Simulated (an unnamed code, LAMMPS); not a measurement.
**Electronic structure of glassy 75SiO2-10Al2O3-5Li2O-5CaO-5Cr2O3 (mol %) (130 atoms)**

What does DFT give for glassy 75SiO2-10Al2O3-5Li2O-5CaO-5Cr2O3 (mol %) (130 atoms) as built?

Program: the unnamed code. Level of theory: Kohn-Sham DFT, LDA, PAW (set soft_2), plane waves. Results are calculated unless marked as measured.

### Step 1. The structure

The cell holds 130 atoms: 30 Si, 8 Al, 4 Li, 2 Ca, 4 Cr and 82 O. Cell: a = 11.821 Å, b = 11.821 Å, c = 11.821 Å, α = 90.0°, β = 90.0°, γ = 90.0°. 130 atoms (30 Si, 8 Al, 4 Li, 2 Ca, 4 Cr, 82 O) placed at random at 2.52 g/cm³, melted at 4000 K for 10 ps at fixed volume with the Morse and Coulomb pair potential with partial charges (Pedone, Malavasi, Menziani, Cormack and Segre, J. Phys. Chem. B 110, 11780 (2006)). Quenched from 4000 K to 300 K at 300 K/ps and fixed volume, held 10 ps at zero pressure, then minimised at fixed cell.

What the set-up can't give: The quench rate of 300 K/ps is orders of magnitude faster than experiment, which tends to freeze in extra defects. The starting topology of bonds comes from the classical model, and needn't be the one that DFT or experiment would give. Without a Hubbard term or exact exchange, open shells on Cr are likely too delocalised. Sampling is at Γ alone, for a cell whose shortest periodic width is 12 Å.

### Step 2. Making the structure

A classical potential makes the cell, at a small fraction of what the same run would cost in DFT.

This step: classical MD, Morse and Coulomb pair potential with partial charges (Pedone, Malavasi, Menziani, Cormack and Segre, J. Phys. Chem. B 110, 11780 (2006)) (LAMMPS 22 Jul 2025 - Update 4).

in.lmp

```
# melt-quench of Si30Al8Li4Ca2Cr4O82
units metal
atom_style charge
boundary p p p
region box block 0 12.0966 0 12.0966 0 12.0966
create_box 6 box
mass 1 28.0850   # Si
mass 2 26.9815   # Al
mass 3 6.9400   # Li
mass 4 40.0780   # Ca
mass 5 51.9961   # Cr
mass 6 15.9990   # O
create_atoms 1 random 30 802403 NULL overlap 1.5 maxtry 2000
create_atoms 2 random 8 802410 NULL overlap 1.5 maxtry 2000
create_atoms 3 random 4 802417 NULL overlap 1.5 maxtry 2000
create_atoms 4 random 2 802424 NULL overlap 1.5 maxtry 2000
create_atoms 5 random 4 802431 NULL overlap 1.5 maxtry 2000
create_atoms 6 random 82 802438 NULL overlap 1.5 maxtry 2000
pair_style hybrid/overlay pedone 5.5 coul/long 8.0
pair_coeff * * coul/long
pair_coeff 1 6 pedone 0.340554 2.006700 2.100000 1   # Si-O
pair_coeff 2 6 pedone 0.361581 1.900442 2.164818 0.9   # Al-O
pair_coeff 3 6 pedone 0.001114 3.429506 2.681360 1   # Li-O
pair_coeff 4 6 pedone 0.030211 2.241334 2.923245 5   # Ca-O
pair_coeff 5 6 pedone 0.399561 1.785079 2.340810 1   # Cr-O
pair_coeff 6 6 pedone 0.042395 1.379316 3.618701 22   # O-O
set type 1 charge 2.4
set type 2 charge 1.8
set type 3 charge 0.6
set type 4 charge 1.2
set type 5 charge 1.8
set type 6 charge -1.2
kspace_style pppm 1.0e-4
neigh_modify delay 0 every 1 check yes
# [... 22 lines left out ...]
thermo 1666
fix md all npt temp 300 300 0.2 iso 0 0 2
run 5000 post no
unfix md
thermo 100
min_style cg
minimize 0 1e-3 2000 20000
write_dump all custom glass.dump id type xs ys zs modify sort id
```

On the command line:

```bash
> lmp -in in.lmp -log none -nocite
```

Numbers of over 12 decimals in the logs are rounded to 6 here.

Output:

```text
LAMMPS (22 Jul 2025 - Update 4)
Created orthogonal box = (0 0 0) to (12.0966 12.0966 12.0966)
Created 30 atoms
Created 8 atoms
Created 4 atoms
Created 2 atoms
Created 4 atoms
Created 82 atoms
PPPM initialization ...
  G vector (1/distance) = 0.39310738
  grid = 15 15 15
  estimated relative force accuracy = 3.5207147e-05
   Step          Time           Temp          PotEng         Press         Density
         0   0              0             -3.3827624      494844.74      2.5200012
        88   0.176          0             -15.592637     -31662.27       2.5200012
88 steps with 130 atoms
Minimization stats:
  Stopping criterion = energy tolerance
  Energy initial, next-to-last, final =
     -3.38276240197782  -15.5912051398666  -15.5926369810791
  Force two-norm initial, final = 353.63295 2.6046757
  Iterations, force evaluations = 88 108
   Step          Time           Temp          PotEng         Press         Density
[... 12 lines left out ...]
[... 1 line left out ...]
5000 steps with 130 atoms
   Step          Time           Temp          PotEng         Press         Density
[... 12 lines left out ...]
6167 steps with 130 atoms
   Step          Time           Temp          PotEng         Press         Density
[... 3 lines left out ...]
     16660   33.32          264.23386     -15.746078      16562.771      2.7376789
     17167   34.334         300.56845     -15.746975      7019.627       2.7002119
5000 steps with 130 atoms
   Step          Time           Temp          PotEng         Press         Density
     17167   34.334         300.56845     -15.746928      7052.3988      2.7002119
     17183   34.366         300.56845     -15.785019      294.33553      2.7002119
16 steps with 130 atoms
Minimization stats:
  Stopping criterion = linesearch alpha is zero
  Energy initial, next-to-last, final =
     -15.7469283061359  -15.7850186746352  -15.7850186746352
  Force two-norm initial, final = 15.857128 0.76501411
  Iterations, force evaluations = 16 65
```

### Step 3. Plane-wave single point

One self-consistent run at the given positions yields energy and forces.

input.yaml

```yaml
crystal:
  lattice:
    - [11.82127, 0.0, 0.0]
    - [0.0, 11.82127, 0.0]
    - [0.0, 0.0, 11.82127]
  atoms:
    - { symbol: Si, position: [0.12552, 0.19462, 0.04473] }
    - { symbol: Si, position: [0.94443, 0.3024, 0.35048] }
    - { symbol: Si, position: [0.37779, 0.19866, 0.0079] }
    - { symbol: Si, position: [0.66264, 0.93448, 0.0042] }
    - { symbol: Si, position: [0.02917, 0.35897, 0.85572] }
    - { symbol: Si, position: [0.50101, 0.05021, 0.47391] }
    - { symbol: Si, position: [0.48875, 0.18379, 0.25047] }
    - { symbol: Si, position: [0.43428, 0.77558, 0.79099] }
    - { symbol: Si, position: [0.74006, 0.1865, 0.98929] }
    - { symbol: Si, position: [0.64996, 0.56413, 0.06527] }
    - { symbol: Si, position: [0.83088, 0.68066, 0.28545] }
    - { symbol: Si, position: [0.21639, 0.32867, 0.66724] }
    - { symbol: Si, position: [0.42012, 0.45872, 0.96729] }
    - { symbol: Si, position: [0.61097, 0.95006, 0.74886] }
    - { symbol: Si, position: [0.00441, 0.75332, 0.78695] }
    - { symbol: Si, position: [0.56776, 0.64889, 0.36063] }
    - { symbol: Si, position: [0.4512, 0.4153, 0.37144] }
    - { symbol: Si, position: [0.22762, 0.71376, 0.64778] }
    - { symbol: Si, position: [0.18053, 0.3438, 0.26175] }
    - { symbol: Si, position: [0.97716, 0.07493, 0.21423] }
    - { symbol: Si, position: [0.06358, 0.98798, 0.70838] }
    - { symbol: Si, position: [0.19263, 0.59349, 0.17941] }
    - { symbol: Si, position: [0.05518, 0.66915, 0.39323] }
    - { symbol: Si, position: [0.59569, 0.27841, 0.55634] }
    - { symbol: Si, position: [0.26757, 0.07009, 0.59704] }
    - { symbol: Si, position: [0.46548, 0.41154, 0.7107] }
    - { symbol: Si, position: [0.89635, 0.16134, 0.78563] }
    - { symbol: Si, position: [0.57924, 0.62814, 0.62396] }
    - { symbol: Si, position: [0.80508, 0.38284, 0.16788] }
    - { symbol: Si, position: [0.78263, 0.77328, 0.63713] }
    - { symbol: Al, position: [0.71029, 0.05332, 0.20581] }
    - { symbol: Al, position: [0.32056, 0.69172, 0.99949] }
    [... 92 atom lines left out ...]
    - { symbol: O, position: [0.13824, 0.35225, 0.77482] }
    - { symbol: O, position: [0.09863, 0.61527, 0.07963] }
    - { symbol: O, position: [0.43335, 0.15847, 0.12629] }
    - { symbol: O, position: [0.30744, 0.76822, 0.7474] }
    - { symbol: O, position: [0.0448, 0.88523, 0.79462] }
    - { symbol: O, position: [0.1642, 0.38557, 0.56059] }
magnetization:
  spin_polarized: true
kpoints:
  mp_grid: { grid: [1, 1, 1] }
hamiltonian:
  xc: lda
scf:
  occupations: { method: fermi_dirac, width: 0.025 }
output:
  forces: true
  stress: true
  populations: true
  dos:
    method: { smearing: { sigma: 0.15 } }
    de: 0.1
    projected: { site_lists: { Al: [Al], Ca: [Ca], Cr: [Cr], Li: [Li], O: [O] } }
  eigenvalues: true
  write_density: true
  write_potential: true
  volumetric_format: npy
```

On the command line:

```bash
> dft run input.yaml --threads 8 --pin off --max-ram 15872MiB --backend cpu --events-out ev --progress --plain --runs-dir out
```

Output:

```text
Engine: dft, aarch64-unknown-linux-gnu
Pseudopotentials: kind: paw
Pseudopotential: Si, paw, valence charge 4, recommended cutoff 420 eV (normal), Si.paw
Pseudopotential: Al, paw, valence charge 3, recommended cutoff 420 eV (normal), Al.paw
Pseudopotential: Li, paw, valence charge 3, recommended cutoff 420 eV (normal), Li.paw
Pseudopotential: Ca, paw, valence charge 10, recommended cutoff 420 eV (normal), Ca.paw
Pseudopotential: Cr, paw, valence charge 14, recommended cutoff 420 eV (normal), Cr.paw
Pseudopotential: O, paw, valence charge 6, recommended cutoff 420 eV (normal), O.paw
[... 3 lines on functional and potentials left out ...]
Crystal: 130 atoms, lattice volume = 1651.933 Å³
Basis set: ecut = 420 eV, 32423 PW (Γ)
Bands: 498, of which v1, the nominal top of the filled ones, is band 362 counted from 1 (361 counted from 0)
Symmetry: 1 space group operations
Space group: P1 (ITA 1), of the structure as read, at distance tolerance 1.2e-4 Å
Magnetic group: BNS 1.1 (UNI 1), of the structure as read, at distance tolerance 1.2e-4 Å
k-points: 1
[... 18 lines on functional and potentials left out ...]
Initial density: superposition of atomic densities (chi_scale 0.1, normalization cell, long waves kept (reshape's long-wave potential 0.96 eV rms))
Starting moments: Σ|m| = 12 μB on 4 of 130 sites
Initial wavefunctions: pseudopotential atomic-orbital guess
Functional: x = slater, c = lda
SCF iter   1: F=—  HF=-85768.975410 eV  |F-HF|=—  |Δ(HF+E_count)|=         —  Δρ=1.16e-1 (↑8.24e-2 ↓1.16e-1)  dr2=1.58e3  dr2_m=9.59e0  M=8.897 μB ∫|m|=9.370 μB  β_m=0.30  ethr=3.10e-3  ⟨swp⟩=7.0  Hψ=4740  notcnv=0  defer=198
preconditioner: auto → Kerker (q_TF=auto, 2.378 Å⁻¹)  [metal: Δε(μ)=0.011 eV  Ē_g=15.382 eV  σ=0.025 eV  W_gap=0.11  n_scr=388 (ndim 8)  ℏωp=23.6 eV  f_vac=0.053  D(μ)=28.82/eV (n_scr^D=170)]
spin=Collinear: Kerker preconditioning applied to the charge; magnetization (m = ρ↑ − ρ↓) channel mixes plain (no charge-response kernel on spin).
SCF iter   2: F=—  HF=-85746.754911 eV  |F-HF|=—  |Δ(HF+E_count)|=    2.22e1  Δρ=1.12e-1 (↑1.12e-1 ↓6.07e-2)  dr2=8.19e2  dr2_m=1.93e1  M=4.059 μB ∫|m|=4.774 μB  β_m=0.30  ethr=3.10e-3  ⟨swp⟩=7.0  Hψ=3826  notcnv=0  defer=236
preconditioner: auto → Resta (q_TF=auto, 2.378 Å⁻¹)  ε∞=3.3  [insulator: Δε(μ)=0.199 eV  Ē_g=15.665 eV  σ=0.025 eV  W_gap=0.54  n_scr=388 (ndim 8)  ℏωp=23.6 eV  f_vac=0.049  D(μ)=52.16/eV (n_scr^D=388)  ε∞_Penn≈3.3]
spin=Collinear: Resta preconditioning applied to the charge; magnetization (m = ρ↑ − ρ↓) channel mixes plain (no charge-response kernel on spin).
SCF iter   3: F=—  HF=-85699.302837 eV  |F-HF|=—  |Δ(HF+E_count)|=    4.75e1  Δρ=6.62e-2 (↑6.62e-2 ↓3.05e-2)  dr2=2.16e2  dr2_m=1.18e1  M=8.059 μB ∫|m|=8.676 μB  β_m=0.30  ethr=3.10e-3  ⟨swp⟩=3.0  Hψ=1944  notcnv=0  defer=242
SCF iter   4: F=—  HF=-85710.526948 eV  |F-HF|=—  |Δ(HF+E_count)|=    1.12e1  Δρ=7.58e-2 (↑7.51e-2 ↓7.58e-2)  dr2=5.93e2  dr2_m=1.16e1  M=3.926 μB ∫|m|=4.736 μB  β_m=0.30  ethr=3.10e-3  ⟨swp⟩=3.0  Hψ=2179  notcnv=0  defer=253
SCF iter   5: F=—  HF=-85683.733741 eV  |F-HF|=—  |Δ(HF+E_count)|=    2.68e1  Δρ=4.90e-2 (↑4.90e-2 ↓4.06e-2)  dr2=2.37e2  dr2_m=3.27e0  M=5.553 μB ∫|m|=6.339 μB  β_m=0.30  ethr=3.10e-3  ⟨swp⟩=2.5  Hψ=1898  notcnv=0  defer=251
SCF iter   6: F=—  HF=-85699.987123 eV  |F-HF|=—  |Δ(HF+E_count)|=    1.63e1  Δρ=7.35e-2 (↑6.45e-2 ↓7.35e-2)  dr2=5.46e2  dr2_m=4.44e0  M=2.026 μB ∫|m|=3.804 μB  β_m=0.30  ethr=3.10e-3  ⟨swp⟩=3.0  Hψ=1905  notcnv=0  defer=250
SCF iter   7: F=—  HF=-85677.083241 eV  |F-HF|=—  |Δ(HF+E_count)|=    2.29e1  Δρ=4.45e-2 (↑4.45e-2 ↓4.05e-2)  dr2=2.08e2  dr2_m=2.15e0  M=4.105 μB ∫|m|=4.849 μB  β_m=0.30  ethr=3.10e-3  ⟨swp⟩=3.5  Hψ=2662  notcnv=0  defer=250
SCF iter   8: F=—  HF=-85675.716798 eV  |F-HF|=—  |Δ(HF+E_count)|=    1.37e0  Δρ=5.56e-2 (↑5.56e-2 ↓2.59e-2)  dr2=1.50e2  dr2_m=8.86e0  M=6.094 μB ∫|m|=6.525 μB  β_m=0.30  ethr=3.10e-3  ⟨swp⟩=3.0  Hψ=1878  notcnv=0  defer=251
SCF iter   9: F=—  HF=-85675.688646 eV  |F-HF|=—  |Δ(HF+E_count)|=   2.82e-2  Δρ=5.14e-2 (↑5.14e-2 ↓3.07e-2)  dr2=2.04e2  dr2_m=3.35e0  M=4.419 μB ∫|m|=5.069 μB  β_m=0.30  ethr=3.10e-3  ⟨swp⟩=3.5  Hψ=2282  notcnv=0  defer=249
SCF iter  10: F=—  HF=-85670.521074 eV  |F-HF|=—  |Δ(HF+E_count)|=    5.17e0  Δρ=2.47e-2 (↑2.47e-2 ↓2.14e-2)  dr2=1.27e1  dr2_m=6.31e0  M=10.000 μB ∫|m|=10.187 μB  β_m=1.00  ethr=3.10e-3  ⟨swp⟩=4.0  Hψ=1950  notcnv=0  defer=248
[...]
spin-set hold released at iteration 14 (site moments contracting): the magnetisation degrees of freedom join the quasi-Newton model from the next iteration; the mixer history was flushed
[...]
SCF iter  18: F=—  HF=-85672.862352 eV  |F-HF|=—  |Δ(HF+E_count)|=   4.18e-2  Δρ=5.95e-4 (↑5.95e-4 ↓4.03e-4)  dr2=5.00e-3  dr2_m=2.85e-3  M=12.000 μB ∫|m|=12.791 μB  β_m=0.52  ethr=1.43e-5  ⟨swp⟩=3.0  Hψ=1718  notcnv=0  defer=247
SCF iter  19: F=—  HF=-85672.862778 eV  |F-HF|=—  |Δ(HF+E_count)|=   4.26e-4  Δρ=2.68e-4 (↑2.68e-4 ↓1.71e-4)  dr2=9.05e-4  dr2_m=5.66e-4  M=12.000 μB ∫|m|=12.801 μB  β_m=0.62  ethr=6.91e-7  ⟨swp⟩=2.0  Hψ=1248  notcnv=0  defer=247
SCF iter  20: F=—  HF=-85672.863087 eV  |F-HF|=—  |Δ(HF+E_count)|=   3.09e-4  Δρ=1.43e-4 (↑1.43e-4 ↓9.92e-5)  dr2=9.21e-4  dr2_m=3.84e-5  M=12.000 μB ∫|m|=12.807 μB  β_m=0.51  ethr=1.25e-7  ⟨swp⟩=2.0  Hψ=1491  notcnv=0  defer=247
SCF iter  21: F=—  HF=-85672.862938 eV  |F-HF|=—  |Δ(HF+E_count)|=   1.48e-4  Δρ=7.47e-5 (↑7.47e-5 ↓2.16e-5)  dr2=1.45e-4  dr2_m=1.95e-5  M=12.000 μB ∫|m|=12.809 μB  β_m=0.55  ethr=1.25e-7  ⟨swp⟩=2.0  Hψ=1458  notcnv=0  defer=247
SCF iter  22: F=—  HF=-85672.862913 eV  |F-HF|=—  |Δ(HF+E_count)|=   2.50e-5  Δρ=3.20e-5 (↑3.20e-5 ↓1.92e-5)  dr2=3.17e-5  dr2_m=4.41e-6  M=12.000 μB ∫|m|=12.810 μB  β_m=0.57  ethr=2.00e-8  ⟨swp⟩=2.0  Hψ=1317  notcnv=0  defer=247
SCF iter  23: F=—  HF=-85672.862900 eV  |F-HF|=—  |Δ(HF+E_count)|=   1.33e-5  Δρ=1.26e-5 (↑1.26e-5 ↓5.64e-6)  dr2=4.52e-6  dr2_m=5.41e-7  M=12.000 μB ∫|m|=12.811 μB  β_m=0.58  ethr=4.38e-9  ⟨swp⟩=2.0  Hψ=1377  notcnv=0  defer=247
SCF iter  24: F=—  HF=-85672.862901 eV  |F-HF|=—  |Δ(HF+E_count)|=   1.27e-6  Δρ=7.43e-6 (↑7.43e-6 ↓3.66e-6)  dr2=2.08e-6  dr2_m=1.65e-7  M=12.000 μB ∫|m|=12.811 μB  β_m=0.55  ethr=6.24e-10  ⟨swp⟩=2.0  Hψ=1348  notcnv=0  defer=247
SCF iter  25: F=—  HF=-85672.862901 eV  |F-HF|=—  |Δ(HF+E_count)|=   3.47e-7  Δρ=2.26e-6 (↑2.26e-6 ↓1.04e-6)  dr2=2.14e-7  dr2_m=1.56e-8  M=12.000 μB ∫|m|=12.811 μB  β_m=0.62  ethr=2.87e-10  ⟨swp⟩=2.0  Hψ=1452  notcnv=0  defer=247
SCF iter  26: F=—  HF=-85672.862901 eV  |F-HF|=—  |Δ(HF+E_count)|=   1.18e-7  Δρ=1.57e-6 (↑1.57e-6 ↓1.01e-6)  dr2=1.25e-7  dr2_m=4.73e-9  M=12.000 μB ∫|m|=12.811 μB  β_m=0.54  ethr=1.38e-11  ⟨swp⟩=22.5  Hψ=9084  notcnv=0
SCF iter  27: F=-85672.862901 eV  HF=-85672.862901 eV  |F-HF|=2.01e-9  |Δ(HF+E_count)|=   2.05e-8  Δρ=7.27e-7 (↑7.27e-7 ↓3.79e-7)  dr2=1.99e-8  dr2_m=1.77e-9  M=12.000 μB ∫|m|=12.811 μB  ethr=1.38e-11  ⟨swp⟩=7.5  Hψ=5001  notcnv=0
SCF 1 converged in 27 iterations: F = -85672.862901 eV  dr2 = 1.99e-8
  greatest PAW one-centre occupation: 1.000 electrons in one spin orbital (limit 2), on the Cr atom at site 45 (counted from 0), in its partial waves of l = 0
SCF converged after 27 iterations
Magnetization: 12.0000 μB (368.0000 up, 356.0000 down)
Absolute magnetization: 12.8428 μB (∫|ρ↑−ρ↓|, with the PAW one-centre terms)
Spin contamination: 0.1324 ħ² per cell (⟨S²⟩ above its minimum at these occupations)
Per-site moments (μB) at R_I (Å): [(2.5880996196417747e-6, 0.650621), (0.00138426, 0.651022), (4.154341323441057e-6, 0.663016), (3.514157467683689e-5, 0.632221), (0.000765241, 0.644302), [...]
Free energy (F): -85672.862901 eV
Harris-Foulkes:  -85672.862901 eV  (|F-HF|=2.01e-9)
Internal energy: -85672.860233 eV  (E = F + TS)
E sigma→0 (E₀):  -85672.861567 eV
Entropy (-TS):   -0.002669 eV (-0.021 meV/atom)
Fermi energy:    5.079340 eV
--- Per-component energies (eV) ---
  E_band       = -4562.578181
  E_kinetic    = 18097.102703
  E_local      = -56878.021833  (includes V_loc(G=0)·N_el)
  E_nonlocal   = 5302.316797
  E_hartree    = 21869.691692
  E_xc         = -8808.862221
  E_vxc        = -10450.930083  (∫ρ·V_xc dr)
  E_paw        = -36558.175114  (= ΣΔE_a)
  E_vpaw       = -4372.642398  (= ΣTr[D̂ρ^β])
  E_aug_tail   = 0.215649  (compensation charges beyond the density's cutoff)
  E_ewald      = -28710.077952
  E_core_change = 12.950046  (= ΣΔE_core)
  E_smearing   = -0.002669  (= −TS)
  E_closure    = -0.000000  (closes the sum)
  Σ components = -85672.862901   (vs F -85672.862901, Δ=0.00e0)
--- Forces (eV/Å), atoms counted from 1 ---
  atom   1  Si     0.44092655     1.13762615     1.36450113
  atom   2  Si     0.29302103    -1.35416510    -2.37096529
  atom   3  Si     0.51685531     1.46139414    -0.06455169
  atom   4  Si     0.41325260     0.52842354     0.76539337
  atom   5  Si    -0.01560201    -2.07030371    -0.16773939
  atom   6  Si    -0.26214704     1.79998842    -0.72894506
  atom   7  Si     1.07571551    -0.03863008     0.53419240
  atom   8  Si     0.07280285    -0.59933296    -0.74363169
  atom   9  Si    -0.09077486     0.15999290    -0.98231975
  atom  10  Si     0.39967686    -0.61275788    -0.15517609
  atom  11  Si     0.27697732     1.20426276    -0.73955206
  atom  12  Si     0.49910387    -0.22639923     0.32744144
  atom  13  Si    -0.04976130     0.15357688    -0.29276560
  atom  14  Si    -0.35698401    -1.26148967     1.42378141
[...]
atom 129  O      0.31678536     0.13070677     1.24839746
  atom 130  O     -0.89646291    -0.01831843    -0.96172063
  max |Σ_I F_I| component: 3.43e-4 eV/Å
--- Stress (GPa, compression-positive) ---
       -0.976148       0.275166       1.792863
        0.275166      -1.551152      -0.418554
        1.792863      -0.418554      -0.155994
  P = ⅓ Tr σ = -0.8944 GPa (-8.944 kbar)
--- Band table (eV) ---
  k-point 0 ↑: bands = ["-67.8384", "-67.7860", "-67.7798", "-67.6798", [... 482 levels ...], "13.7005", "13.7433", "13.7786", "13.7826", "13.8490", "13.8703", "13.8891", "13.8956", "13.9746", "13.9830", "14.0069", "14.0385"]
  k-point 0 ↓: bands = ["-64.9648", "-64.9448", "-64.8917", "-64.7646", [... 482 levels ...], "13.7352", "13.7672", "13.8112", "13.8373", "13.8823", "13.9106", "13.9113", "13.9394", "14.0047", "14.0186", "14.0394", "14.0932"]
--- Löwdin populations: 130 sites ---
  site symbol       q [e]    m [muB]
     0     Si      2.2594     0.0003
     1     Si      2.3124     0.0105
     2     Si      2.2906     0.0001
[...]
129      O      6.8595    -0.0000
  spilling = 0.012032 (of n_electrons = 724.000000)
```

The job ended after 2.5 min (8 threads of Arm Neoverse N1, shared host; peak memory 4.1 GiB; 18 min of CPU time).

The program notes that the stability of the SCF solution was not settled.

Read from the output:

| Item | Value |
| --- | --- |
| free energy | -85672.8629 eV |
| free energy per atom | -659.0220 eV/atom |
| SCF cycles | 27 |
| pressure | -0.8944 GPa |
| r.m.s. force component | 0.7596 eV/Å |
| longest force | 3.093 eV/Å |
| Fermi energy | 5.079 eV |
| gap (highest filled to lowest empty level) | 0.2327 eV |
| total moment | 12 μB |
| absolute moment | 12.84 μB |
| spilling of the projection | 0.01203 |

Length of the force by element:

```tsv
element	coordination	atoms	mean length of the force (eV/Å)	spread	least	most
Al	all	8	1.11	0.500	0.530	2.00
Ca	all	2	1.11	0.242	0.872	1.36
Cr	all	4	1.20	0.787	0.514	2.45
Li	all	4	0.509	0.159	0.252	0.686
O	all	82	1.15	0.588	0.0918	3.09
Si	all	30	1.36	0.516	0.334	2.75
```

Löwdin charges by element (they lack the spilled electrons, 0.067 e an atom on average):

```tsv
element	coordination	atoms	mean charge (e)	spread	least	most
Al	all	8	1.29	0.0498	1.17	1.33
Ca	all	2	1.79	0.0039	1.79	1.80
Cr	all	4	1.29	0.0312	1.26	1.34
Li	all	4	0.803	0.0094	0.787	0.811
O	all	82	-0.794	0.0539	-1.07	-0.671
Si	all	30	1.72	0.0234	1.67	1.76
```

Magnetic moments by element:

```tsv
element	coordination	atoms	mean moment (μB)	spread	least	most
Al	all	8	3.0e-4	3.0e-4	0	8.0e-4
Ca	all	2	0.0012	0.001	2.0e-4	0.0022
Cr	all	4	2.35	0.0391	2.28	2.37
Li	all	4	2.0e-4	1.0e-4	0	4.0e-4
O	all	82	8.0e-4	0.0102	-0.0642	0.0321
Si	all	30	5.0e-4	7.0e-4	0	0.0025
```

Density of states as counts of states in windows of 1 eV (from the Fermi level), total and the larger projections:

```tsv
from (eV)	to (eV)	total up	total down	O p	Cr d
-10	-9	10.3	10.3	14.6	0.0
-9	-8	14.1	13.9	21.2	0.1
-8	-7	19.9	19.7	30.4	0.4
-7	-6	26.6	25.7	41.3	1.1
-6	-5	36.6	36.2	61.7	1.8
-5	-4	40.2	40.5	72.3	1.7
-4	-3	44.9	44.7	82.9	1.7
-3	-2	31.2	31.8	59.2	1.1
-2	-1	11.2	10.4	18.9	1.7
-1	0	10.1	0.1	2.6	7.1
0	1	4.3	0.5	1.0	3.3
1	2	3.8	11.1	1.9	11.8
2	3	3.9	11.2	1.3	5.8
3	4	9.4	10.3	0.9	0.7
4	5	8.9	8.7	1.5	0.1
```

Between -26 and -10 eV lie 202 more states.

The stored curve holds about 680 of the 724 electrons; the rest, give or take the few that broadening carries across the Fermi level, lie in deeper levels below its range.

Not all projections were asked for or kept, so they needn't add up to the total.

The levels nearest the highest filled one (over half full), pooled over k-points and spins:

```tsv
level less the highest filled one (eV)	occupation
-0.637	1
-0.545	1
-0.525	1
-0.445	1
-0.270	1
0	0.991
0.233	0.009
0.498	0
0.610	0
0.686	0
1.11	0
1.20	0
```

(Part 1 of 2 ends here.)

[Logs are printed without paths, hosts, clocks, repeated set-up lines and the standing remarks that a program may print on its own settings, such as how far it seeks lower states.]

[Hosts, paths, dates, database ids (printed as entryN), source tags and the programs' standing remarks are cut or masked in the printed files.]
